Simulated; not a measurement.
## MgCl2 (model structure) sheet: optical absorption

A sheet has no bulk dielectric constant, so the results for MgCl2 (model structure) are given per area. The cell was made here by substitution or stacking, whether or not such a phase is known.

Main program and level: unnamed code; DFT, PBE, plane-wave PAW, default files, scalar-relativistic, independent-particle optical response without local fields.

## Step 1: Starting point

The cell holds 3 atoms: 2 Cl and 1 Mg. Its edges and angles: a = 3.564 Å, b = 3.564 Å, c = 29.191 Å, α = 90.0°, β = 90.0°, γ = 62.8°. All Co replaced by Mg in a single layer of CoCl2. Vacuum lies along c. The height across the vacuum is the one that the program set for its solve, not the one typed.

## Step 2: Relaxation

Spectra hang on bond lengths, so the cell is first brought to its minimum.

This step: DFT, PBE, plane-wave PAW, default files, scalar-relativistic, relaxation.

File input.yaml:

```yaml
crystal:
  lattice:
    - [3.56388128, 0.0, 0.0]
    - [1.6317205, 3.16839676, 0.0]
    - [0.0, 0.0, 18.58947171]
  atoms:
    - { symbol: Cl, position: [0.0, 0.0, 0.57249815] }
    - { symbol: Cl, position: [0.35974931, 0.35974931, 0.42750185] }
    - { symbol: Mg, position: [0.67987465, 0.67987465, 0.5] }
  periodic: [true, true, false]
kpoints:
  mp_grid: { grid: [8, 8, 1] }
scf:
  occupations: { method: fermi_dirac, width: 0.05 }
hamiltonian:
  xc: pbe
  pseudopotentials: { kind: paw }
output:
  forces: true
  stress: true
relax:
  f_tol: 0.02
  max_steps: 50
  cell: {}
```

Command:

```console
$ dft run input.yaml --threads 4 --pin off --max-ram 8192MiB --backend cpu --events-out ev --progress --plain --runs-dir out
```

Numbers of over 12 decimals in the logs are rounded to 6 here.

Output:

```text
Warning: crystal.periodic: the lattice vector that does not repeat stood 0.000° off the slab's normal, 18.589 Å along it as the deck builds it. The run solves the slab on a vector along the normal, 29.191 Å long, with every atom where it was (on the deck's vector they left 15.89 Å outside them, and the widest stretch free of ions among them is 1.35 Å). A fractional position that the run reports is one of the run's ce [...]
crystal.periodic: the lattice vector that does not repeat stood 0.000° off the slab's normal, 18.589 Å along it as the deck builds it. The run solves the slab on a vector along the normal, 29.191 Å long, with every atom where it was (on the deck's vector they left 15.89 Å outside them, and the widest stretch free of ions among them is 1.35 Å). A fractional position that the run reports is one of the run's cell, which [...]
Engine: dft, x86_64-unknown-linux-gnu
Pseudopotentials: kind: paw
Pseudopotential: Cl, paw, valence charge 7, recommended cutoff 420 eV (normal), Cl.paw
Pseudopotential: Mg, paw, valence charge 10, recommended cutoff 420 eV (normal), Mg.paw
Functional definition: PBE
  parameter kappa = 0.804
  parameter beta = 0.066725
  exchange = pbe_x(kappa = kappa, mu = beta*pi^2/3)
  correlation = pbe_c(beta = beta)
Crystal: 3 atoms, lattice volume = 329.616 Å³
Basis set: ecut = 420 eV, 6397 PW (Γ), exchange–correlation on 48×48×400 points (8 copies of the dense FFT grid, shifted against one another)
Bands: 16, of which v1, the nominal top of the filled ones, is band 12 counted from 1 (11 counted from 0)
Symmetry: 4 space group operations
Space group: C2/m (ITA 12), of the structure as read, at distance tolerance 6.9e-5 Å
k-points: 21 of 64
Non-local potential: Cl, projectors of the file, l = 0: 2, l = 1: 2, l = 2: 2
Non-local potential: Mg, projectors of the file, l = 0: 3, l = 1: 2, l = 2: 1
PAW form: soft (Blöchl's): semilocal exchange-correlation on the pseudo side does not see the compensation charge
PAW one-centre angular grid: Cl, 110 points (default); XC on 64 Gauss nodes
PAW one-centre angular grid: Mg, 110 points (default); XC on 64 Gauss nodes
Initial density: superposition of atomic densities (neutral atoms: chi_scale 0, normalization atom), corrected by the library's trained network
Initial wavefunctions: pseudopotential atomic-orbital guess
Functional: x = pbe(κ = 0.804, μ = 0.219515), c = pbe(β = 0.066725)
SCF iter   1: F=—  HF=-4088.326468 eV  |F-HF|=—  |Δ(HF+E_count)|=         —  Δρ=4.64e-4  dr2=3.26e-3  ethr=1.77e-3  ⟨swp⟩=14.3  Hψ=3296  notcnv=0
preconditioner: auto → none  [insulator: Δε(μ)=6.203 eV  Ē_g=12.824 eV  σ=0.050 eV  W_gap=1.00  n_scr=16 (ndim 8)  ℏωp=8.2 eV  f_vac=0.782  D(μ)=0.00/eV (n_scr^D=0)  ε∞_Penn≈1.4]
SCF iter   2: F=—  HF=-4088.327894 eV  |F-HF|=—  |Δ(HF+E_count)|=   1.43e-3  Δρ=4.63e-4  dr2=1.94e-3  ethr=1.36e-5  ⟨swp⟩=4.0  Hψ=1058  notcnv=0
SCF iter   3: F=—  HF=-4088.327400 eV  |F-HF|=—  |Δ(HF+E_count)|=   4.94e-4  Δρ=1.53e-4  dr2=1.08e-4  ethr=8.09e-6  ⟨swp⟩=2.0  Hψ=446  notcnv=0
SCF iter   4: F=—  HF=-4088.327576 eV  |F-HF|=—  |Δ(HF+E_count)|=   1.76e-4  Δρ=5.13e-5  dr2=2.66e-5  ethr=4.51e-7  ⟨swp⟩=3.1  Hψ=694  notcnv=0
SCF iter   5: F=—  HF=-4088.327566 eV  |F-HF|=—  |Δ(HF+E_count)|=   9.68e-6  Δρ=1.13e-5  dr2=6.72e-7  ethr=1.11e-7  ⟨swp⟩=2.4  Hψ=549  notcnv=0
SCF iter   6: F=-4088.327568 eV  HF=-4088.327568 eV  |F-HF|=2.98e-8  |Δ(HF+E_count)|=   2.18e-6  Δρ=2.03e-6  dr2=2.81e-8  ethr=4.17e-10  ⟨swp⟩=7.2  Hψ=1594  notcnv=0
SCF 1 converged in 6 iterations: F = -4088.327568 eV  dr2 = 2.81e-8
  greatest PAW one-centre occupation: 1.000 electrons in one spin orbital (limit 2), on the Mg atom at site 2 (counted from 0), in its partial waves of l = 0
relax step   1: F+E_penalty+E_count = -4088.32756845 eV  Δ(F+E_penalty+E_count) = +0.000e0 eV  max|allowed force component| = 4.328e-1 eV/Å  Δτ_max = 0.0000 Å  P = +1.893 N/m  Ω = 329.616 Å³  fix = [c, alpha, beta]  reactions: c +0.000 N/m; alpha +0.000, beta +0.000 N/m/rad  (6 SCF iters, dr2 threshold 1.00e-7 eV, accepted)
Crystal: 3 atoms, lattice volume = 332.724 Å³
Basis set: ecut = 420 eV, 6445 PW (Γ), exchange–correlation on 48×48×400 points (8 copies of the dense FFT grid, shifted against one another)
Initial density: handed on by an earlier stage of this run
Initial wavefunctions: those handed on with the density
iter 1 solved again at ethr=3.85e-5 eV; its pass at ethr=3.10e-3 eV (dr2=9.24e-3 eV) is discarded
SCF iter   1: F=—  HF=-4088.375839 eV  |F-HF|=—  |Δ(HF+E_count)|=         —  Δρ=1.13e-3  dr2=9.18e-3  ethr=3.85e-5  ⟨swp⟩=2.0  Hψ=2785  notcnv=0
preconditioner: auto → none  [insulator: Δε(μ)=6.053 eV  Ē_g=12.665 eV  σ=0.050 eV  W_gap=1.00  n_scr=16 (ndim 8)  ℏωp=8.1 eV  f_vac=0.780  D(μ)=0.00/eV (n_scr^D=0)  ε∞_Penn≈1.4]
SCF iter   2: F=—  HF=-4088.373450 eV  |F-HF|=—  |Δ(HF+E_count)|=   2.39e-3  Δρ=5.74e-4  dr2=1.60e-3  ethr=3.82e-5  ⟨swp⟩=2.3  Hψ=570  notcnv=0
SCF iter   3: F=—  HF=-4088.373042 eV  |F-HF|=—  |Δ(HF+E_count)|=   4.09e-4  Δρ=2.62e-4  dr2=1.54e-4  ethr=6.65e-6  ⟨swp⟩=2.2  Hψ=472  notcnv=0
SCF iter   4: F=—  HF=-4088.372995 eV  |F-HF|=—  |Δ(HF+E_count)|=   4.61e-5  Δρ=7.19e-5  dr2=1.06e-5  ethr=6.43e-7  ⟨swp⟩=2.9  Hψ=563  notcnv=0
SCF iter   5: F=-4088.372997 eV  HF=-4088.372997 eV  |F-HF|=1.64e-7  |Δ(HF+E_count)|=   1.24e-6  Δρ=1.39e-5  dr2=2.92e-7  ethr=1.25e-9  ⟨swp⟩=5.6  Hψ=1915  notcnv=0
SCF 2 converged in 5 iterations: F = -4088.372997 eV  dr2 = 2.92e-7
relax step   2: F+E_penalty+E_count = -4088.37299686 eV  Δ(F+E_penalty+E_count) = -4.543e-2 eV  max|allowed force component| = 1.943e-1 eV/Å  Δτ_max = 0.0438 Å  P = +0.878 N/m  Ω = 332.724 Å³  energy of the carried Pulay correction = -1.335e-5 eV  fix = [c, alpha, beta]  reactions: c +0.000 N/m; alpha +0.000, beta +0.000 N/m/rad  (5 SCF iters, dr2 threshold 3.00e-7 eV, accepted)
Crystal: 3 atoms, lattice volume = 338.490 Å³
Basis set: ecut = 420 eV, 6573 PW (Γ), exchange–correlation on 48×48×400 points (8 copies of the dense FFT grid, shifted against one another)
iter 1 solved again at ethr=2.00e-5 eV; its pass at ethr=3.10e-3 eV (dr2=4.81e-3 eV) is discarded
SCF iter   1: F=—  HF=-4088.398144 eV  |F-HF|=—  |Δ(HF+E_count)|=         —  Δρ=9.92e-4  dr2=4.90e-3  ethr=2.00e-5  ⟨swp⟩=2.5  Hψ=2895  notcnv=0
preconditioner: auto → none  [insulator: Δε(μ)=5.948 eV  Ē_g=12.593 eV  σ=0.050 eV  W_gap=1.00  n_scr=16 (ndim 8)  ℏωp=8.1 eV  f_vac=0.781  D(μ)=0.00/eV (n_scr^D=0)  ε∞_Penn≈1.4]
SCF iter   2: F=—  HF=-4088.396876 eV  |F-HF|=—  |Δ(HF+E_count)|=   1.27e-3  Δρ=4.46e-4  dr2=5.78e-4  ethr=2.00e-5  ⟨swp⟩=2.0  Hψ=476  notcnv=0
SCF iter   3: F=—  HF=-4088.396822 eV  |F-HF|=—  |Δ(HF+E_count)|=   5.43e-5  Δρ=1.92e-4  dr2=1.31e-4  ethr=2.41e-6  ⟨swp⟩=3.1  Hψ=574  notcnv=0
SCF iter   4: F=—  HF=-4088.396789 eV  |F-HF|=—  |Δ(HF+E_count)|=   3.33e-5  Δρ=5.23e-5  dr2=1.34e-5  ethr=5.48e-7  ⟨swp⟩=2.4  Hψ=494  notcnv=0
SCF iter   5: F=-4088.396788 eV  HF=-4088.396788 eV  |F-HF|=1.17e-7  |Δ(HF+E_count)|=   4.71e-7  Δρ=1.46e-5  dr2=3.00e-7  ethr=1.25e-9  ⟨swp⟩=5.6  Hψ=1837  notcnv=0
SCF 3 converged in 5 iterations: F = -4088.396788 eV  dr2 = 3.00e-7
relax step   3: F+E_penalty+E_count = -4088.39678822 eV  Δ(F+E_penalty+E_count) = -2.379e-2 eV  max|allowed force component| = 7.880e-2 eV/Å  Δτ_max = 0.0328 Å  P = +0.180 N/m  Ω = 338.490 Å³  energy of the carried Pulay correction = -3.780e-5 eV  fix = [c, alpha, beta]  reactions: c -0.000 N/m; alpha -0.000, beta -0.000 N/m/rad  (5 SCF iters, dr2 threshold 3.00e-7 eV, accepted)
[...]
relax step   4: F+E_penalty+E_count = -4088.40656100 eV  Δ(F+E_penalty+E_count) = -9.773e-3 eV  max|allowed force component| = 8.380e-3 eV/Å  Δτ_max = 0.0296 Å  P = +0.026 N/m  Ω = 341.074 Å³  energy of the carried Pulay correction = -4.862e-5 eV  fix = [c, alpha, beta]  reactions: c -0.000 N/m; alpha -0.000, beta -0.000 N/m/rad  (6 SCF iters, dr2 threshold 3.00e-7 eV, accepted)
[...]
relax step   5: F+E_penalty+E_count = -4088.40666734 eV  Δ(F+E_penalty+E_count) = -1.063e-4 eV  max|allowed force component| = 6.382e-5 eV/Å  Δτ_max = 0.0010 Å  P = +0.000 N/m  Ω = 341.214 Å³  energy of the carried Pulay correction = -4.920e-5 eV  fix = [c, alpha, beta]  reactions: c -0.000 N/m; alpha -0.000, beta -0.000 N/m/rad  (5 SCF iters, dr2 threshold 1.21e-8 eV, accepted)
Basis set: ecut = 420 eV, 6641 PW (Γ), exchange–correlation on 50×50×400 points (8 copies of the dense FFT grid, shifted against one another)
Initial wavefunctions: pseudopotential atomic-orbital guess (no wavefunctions were taken with the density)
iter 1 solved again at ethr=3.31e-6 eV; its pass at ethr=3.10e-3 eV (dr2=7.95e-4 eV) is discarded
SCF iter   1: F=—  HF=-4088.406637 eV  |F-HF|=—  |Δ(HF+E_count)|=         —  Δρ=2.16e-5  dr2=8.38e-8  ethr=3.31e-6  ⟨swp⟩=4.0  Hψ=4253  notcnv=0
eigensolver tolerance schedule: the retry pair's looser diagonalisation over-reported the residual by 9481.96 of it (diagonalisation noise at an unbounded share of the residual, at the tolerance the schedule requests for it); recorded, not acted on — ethr = c·dr2/N_el stays at c = 1.0e-1
preconditioner: auto → none  [insulator: Δε(μ)=5.977 eV  Ē_g=12.595 eV  σ=0.050 eV  W_gap=1.00  n_scr=16 (ndim 8)  ℏωp=8.0 eV  f_vac=0.782  D(μ)=0.00/eV (n_scr^D=0)  ε∞_Penn≈1.4]
SCF iter   2: F=—  HF=-4088.406695 eV  |F-HF|=—  |Δ(HF+E_count)|=   5.77e-5  Δρ=1.06e-5  dr2=2.13e-8  ethr=3.49e-10  ⟨swp⟩=5.1  Hψ=1124  notcnv=0
SCF iter   3: F=—  HF=-4088.406738 eV  |F-HF|=—  |Δ(HF+E_count)|=   4.34e-5  Δρ=2.57e-6  dr2=1.25e-8  ethr=8.88e-11  ⟨swp⟩=3.7  Hψ=761  notcnv=0
SCF iter   4: F=—  HF=-4088.406743 eV  |F-HF|=—  |Δ(HF+E_count)|=   4.73e-6  Δρ=6.99e-7  dr2=1.69e-10  ethr=5.23e-11  ⟨swp⟩=2.0  Hψ=464  notcnv=0
SCF iter   5: F=—  HF=-4088.406744 eV  |F-HF|=—  |Δ(HF+E_count)|=   9.00e-7  Δρ=1.04e-7  dr2=2.37e-11  ethr=1.00e-12  ⟨swp⟩=3.1  Hψ=704  notcnv=0
SCF iter   6: F=-4088.406744 eV  HF=-4088.406744 eV  |F-HF|=7.11e-9  |Δ(HF+E_count)|=   3.70e-9  Δρ=2.65e-8  dr2=1.51e-12  ethr=1.00e-12  ⟨swp⟩=8.6  Hψ=1835  notcnv=0
SCF 6 converged in 6 iterations: F = -4088.406744 eV  dr2 = 1.51e-12
relax step   6: F+E_penalty+E_count = -4088.40674378 eV  Δ(F+E_penalty+E_count) = -7.645e-5 eV  max|allowed force component| = 7.691e-5 eV/Å  Δτ_max = 0.0000 Å  P = +0.002 N/m  Ω = 341.214 Å³  fix = [c, alpha, beta]  reactions: c -0.000 N/m; alpha -0.000, beta -0.000 N/m/rad  stress off target by 1.45e-2 N/m on what of the cell is left free  SCF on the basis re-selected at this cell (its energy is not comparable with the rows above)  (6 SCF iters)
basis re-selected at this cell: Δ(F+E_penalty+E_count) = -7.645e-5 eV, ΔP = +0.001 N/m vs the last step (what re-selecting the basis moved, of the pressure what is left beyond the Pulay correction that the steps carried, after the strain that the cell walked since its last selection, with what the two solves' SCF thresholds leave and, on support functions, any second-order correction that the steps lacked; it is no measure of the basis error at this ecutwfc). The dense FFT grid was sized anew with the basis: this SCF ran on 25×25×200 points, the steps before it on 24×24×200, so part of this shift can come from that change (see relax.cell in the input reference). [rest of the remark cut]
SCF converged after 6 iterations
Free energy (F): -4088.406744 eV
Harris-Foulkes:  -4088.406744 eV  (|F-HF|=7.11e-9)
Internal energy: -4088.406744 eV  (E = F + TS)
E sigma→0 (E₀):  -4088.406744 eV
Fermi energy:    -5.247878 eV
--- Per-component energies (eV) ---
  E_band       = -651.265200
  E_kinetic    = 399.510397
  E_local      = -28680.877022  (includes V_loc(G=0)·N_el)
  E_nonlocal   = 152.032346
  E_hartree    = 13891.644354
  E_xc         = -244.089828
  E_vxc        = -282.551170  (∫ρ·V_xc dr)
  E_paw        = -1611.463701  (= ΣΔE_a)
  E_vpaw       = -22.668599  (= ΣTr[D̂ρ^β])
  E_aug_tail   = 0.000179  (compensation charges beyond the density's cutoff)
  E_ewald      = 12004.836530
  E_smearing   = -0.000000  (= −TS)
  E_closure    = 0.000000  (closes the sum)
  Σ components = -4088.406744   (vs F -4088.406744, Δ=0.00e0)
--- Forces (eV/Å), atoms counted from 1 ---
  atom   1  Cl    -0.00007691    -0.00004690    -0.00004097
  atom   2  Cl     0.00007691     0.00004690     0.00004097
  atom   3  Mg     0.00000000     0.00000000     0.00000000
  max |Σ_I F_I| component: 6.78e-21 eV/Å
--- 2D stress c σ (N/m, compression-positive) ---
        0.007491       0.011467       0.000000
        0.011467      -0.004320       0.000000
        0.000000       0.000000       0.000000
  P = ½ c Tr σ = 0.0016 N/m
--- Relaxed structure (5 steps of the walk, 5 accepted, 1 SCFs on fresh bases) ---
  F+E_penalty+E_count = -4088.40674378 eV   max|allowed force component| = 7.691e-5 eV/Å   (the final SCF, on the basis selected at the relaxed cell)
  cell:  # Å, volume = 341.2144 Å³
    - [3.672030, 0.086755, 0]
    - [1.758364, 3.224824, 0]
    - [0, 0, 29.190809]
  atoms:
    - { symbol: Cl, position: [0.013223, 0.013223, 0.365448] }
    - { symbol: Cl, position: [0.346527, 0.346527, 0.271378] }
    - { symbol: Mg, position: [0.679875, 0.679875, 0.318413] }
```

Elapsed: 3.1 s, on 4 threads of AMD EPYC 9R45, shared host; peak memory 0.74 GiB.

With the open boundary the program solves in a cell lengthened to 29.2 Å along the normal; volumes below are of that cell.

Step by step:

```tsv
step	energy less that of the first step (eV)	largest force component (eV/Å)	volume (Å³)
1	0.0000	0.4328	329.62
2	-0.0454	0.1943	332.72
3	-0.0692	0.0788	338.49
4	-0.0790	0.0084	341.07
5	-0.0791	0.0001	341.21
6*	-0.0792	0.0001	341.21
```

Relaxation steps marked * repeat the geometry before them on a plane-wave basis chosen anew for their cell, so energy and pressure can jump there.

The run keeps the 4 symmetry operations that it works with, so distortions that break them were not tested.

```tsv
cell as run	before	after	change
a (Å)	3.564	3.673	+3.1 %
b (Å)	3.564	3.673	+3.1 %
γ (°)	62.75	60.04	-4.3 %
```

The atoms that moved most (Å, along periodic axes as changes of fractional coordinates times the final cell, across vacuum about the mean position):

```tsv
atom	dx	dy	dz	length
Cl2	-0.072	-0.044	-0.025	0.088
Cl1	0.072	0.044	0.025	0.088
```

Final coordinates:

```
Cl Mg
1.0
     3.67203    0.08675    0.00000
     1.75836    3.22482    0.00000
     0.00000    0.00000   29.19081
Cl Mg
2 1
Direct
  0.01322 0.01322 0.36545
  0.34653 0.34653 0.27138
  0.67987 0.67987 0.31841
```

The relaxation ends with a largest force component of 7.7e-5 eV/Å.

## Step 3: Ground state and bands

First the ground state: is it a metal or has it a gap?

This step: DFT, PBE, plane-wave PAW, default files, scalar-relativistic, ground state.

The cell differs from the one that the last finished run ended in (c 29.191 → 17.750 Å).

File input.yaml:

```yaml
crystal:
  lattice:
    - [3.6720300711, 0.0867546817, 0.0]
    - [1.7583638463, 3.2248236853, 0.0]
    - [0.0, 0.0, 17.75]
  atoms:
    - { symbol: Cl, position: [0.0132225953, 0.0132225953, 0.577352183] }
    - { symbol: Cl, position: [0.3465267113, 0.3465267113, 0.422647817] }
    - { symbol: Mg, position: [0.6798746533, 0.6798746533, 0.5] }
kpoints:
  mp_grid: { grid: [8, 8, 1] }
  band_path:
    path:
      - [0.0, 0.0, 0.0]
      - [0.33348382, -0.33348382, 0.0]
      - [0.66651618, 0.33348382, 0.0]
      - [0.5, 0.5, 0.0]
      - [0.0, 0.0, 0.0]
    npoints: 15
scf:
  occupations: { method: fermi_dirac, width: 0.05 }
  n_extra_bands: 7
hamiltonian:
  xc: pbe
  pseudopotentials: { kind: paw }
output:
  forces: true
  stress: true
  populations: true
  write_bands: true
  write_density: true
  write_potential: true
  elf: true
  volumetric_format: npy
```

Output:

```text
[...]
Crystal: 3 atoms, lattice volume = 207.482 Å³
Basis set: ecut = 420 eV, 4051 PW (Γ), exchange–correlation on 50×50×240 points (8 copies of the dense FFT grid, shifted against one another)
Bands: 19, of which v1, the nominal top of the filled ones, is band 12 counted from 1 (11 counted from 0)
Symmetry: 4 space group operations
[...]
k-points: 21 of 64
[...]
SCF iter   1: F=—  HF=-4088.405777 eV  |F-HF|=—  |Δ(HF+E_count)|=         —  Δρ=4.53e-4  dr2=1.56e-3  ethr=1.77e-3  ⟨swp⟩=9.4  Hψ=2682  notcnv=0  defer=3
[...]
SCF iter   6: F=-4088.406744 eV  HF=-4088.406744 eV  |F-HF|=4.55e-9  |Δ(HF+E_count)|=   1.28e-6  Δρ=3.52e-6  dr2=5.05e-8  ethr=4.17e-10  ⟨swp⟩=17.9  Hψ=3421  notcnv=0
SCF 1 converged in 6 iterations: F = -4088.406744 eV  dr2 = 5.05e-8
[...]
NSCF: frozen V_eff on 61 k-points
SCF converged after 6 iterations
Free energy (F): -4088.406744 eV
[...]
Internal energy: -4088.406744 eV  (E = F + TS)
E sigma→0 (E₀):  -4088.406744 eV
Fermi energy:    -1.969413 eV
[...]
--- Forces (eV/Å), atoms counted from 1 ---
  atom   1  Cl    -0.00007981    -0.00004867     0.00005965
  atom   2  Cl     0.00007981     0.00004867    -0.00005965
  atom   3  Mg     0.00000000     0.00000000    -0.00000000
  max |Σ_I F_I| component: 4.04e-28 eV/Å
--- Stress (GPa, compression-positive) ---
        0.004405       0.006456      -0.000166
        0.006456      -0.002246      -0.000101
       -0.000166      -0.000101       0.000050
  P = ⅓ Tr σ = 0.0007 GPa (0.007 kbar)
--- Band table (eV; the first three rows and the last of 21) ---
  k-point 0: bands = [... 8 lower, -5.3793, -5.2353, -5.0155, -5.0126, 0.9644, 2.1998, 3.0981, 3.1051, ... 3 higher]
  k-point 1: bands = [... 8 lower, -5.4957, -5.3785, -5.1121, -5.0535, 1.4647, 2.6608, 3.2849, 3.3226, ... 3 higher]
  k-point 2: bands = [... 8 lower, -5.9358, -5.7359, -5.1703, -5.1216, 2.2861, 2.9844, 3.6337, 4.0082, ... 3 higher]
  k-point 20: bands = [... 8 lower, -6.0282, -5.8744, -5.3732, -5.3523, 1.9075, 3.0713, 3.6784, 5.2016, ... 3 higher]
--- Löwdin populations: 3 sites ---
  site symbol       q [e]
     0     Cl      7.6669
     1     Cl      7.6669
     2     Mg      8.5048
  spilling = 0.006730 (of n_electrons = 24.000000)
```

The job ended after 0.87 s (4 threads; peak memory 0.61 GiB; 3 s of CPU time).

Numbers from this step:

```
free energy                  : -4088.4067 eV
Fermi energy                 : -1.969 eV
gap by band count            : 5.977 eV
electrons                    : 24
symmetry operations          : 4
gap on the k-mesh            : 5.977 eV
gap on the path              : 5.977 eV
least direct gap on the path : 5.977 eV
```

There is a gap, 5.98 eV on the path, so no carriers' term is needed.

Electronic bands along the path, in eV, zero at the Fermi level; v1 is the highest filled band, c1 the lowest empty one:

```tsv
point	v4	v3	v2	v1	c1	c2	c3	c4
Γ	-3.41	-3.27	-3.05	-3.04	2.93	4.17	5.07	5.07
0.47 of the way	-4.28	-3.63	-3.43	-3.13	4.54	5.44	5.48	6.20
X	-5.14	-4.44	-3.44	-3.44	4.88	6.53	6.53	7.39
0.47 of the way	-4.07	-3.91	-3.40	-3.38	3.90	5.06	5.65	7.17
A1	-5.14	-4.44	-3.44	-3.44	4.88	6.53	6.53	7.39
0.47 of the way	-4.63	-4.09	-3.55	-3.34	4.52	5.84	6.15	7.16
Y	-4.06	-3.90	-3.40	-3.38	3.88	5.04	5.65	7.17
0.47 of the way	-4.01	-3.80	-3.22	-3.16	4.30	4.94	5.67	6.06
Γ	-3.41	-3.27	-3.05	-3.04	2.93	4.17	5.07	5.07
```

ELF in the ca plane at fractional y = 0.013, with atoms of Cl within 0.2 Å of it. It is the smooth field of the valence electrons, not physical close to the nuclei.

Values, 5 rows by 16 columns, each cell a mean:
```
0.00 0.00 0.00 0.00 0.00 0.01 0.09 0.09 0.67 0.80 0.64 0.09 0.00 0.00 0.00 0.00
0.00 0.00 0.00 0.00 0.01 0.17 0.59 0.41 0.30 0.56 0.24 0.01 0.00 0.00 0.00 0.00
0.00 0.00 0.00 0.00 0.01 0.27 0.75 0.53 0.09 0.16 0.04 0.00 0.00 0.00 0.00 0.00
0.00 0.00 0.00 0.00 0.00 0.09 0.38 0.27 0.49 0.78 0.43 0.04 0.00 0.00 0.00 0.00
0.00 0.00 0.00 0.00 0.00 0.00 0.03 0.07 0.70 0.68 0.70 0.11 0.00 0.00 0.00 0.00
```
Atoms in or near the plane, at fractional coordinates: Cl at (0.58, 0.01).

Valence density in the ca plane at fractional y = 0.013, with atoms of Cl within 0.2 Å of it. It is the smooth field of the valence electrons, not physical close to the nuclei.

Ten steps, logarithmic in the rise over the least value, from '0' (0.0 e/Å³) to '9' (1.6 e/Å³), each cell a mean:
```
00000000000000001122235899986310000000000000
00000000000000012334335789874200000000000000
00000000000000013455544566642100000000000000
00000000000000024567654344321000000000000000
00000000000000024677654333321000000000000000
00000000000000013566544455542100000000000000
00000000000000012344434688864200000000000000
00000000000000001222235899985210000000000000
00000000000000000112236897996310000000000000
```
Atoms in or near the plane, at fractional coordinates: Cl at (0.58, 0.01).

(Continued in part 2 of 2.)

[Logs are printed without paths, hosts, clocks, repeated set-up lines and the standing remarks that a program may print on its own settings, such as how far it seeks lower states.]

[Hosts, paths, dates, database ids (printed as entryN), source tags and the programs' standing remarks are cut or masked in the printed files.]
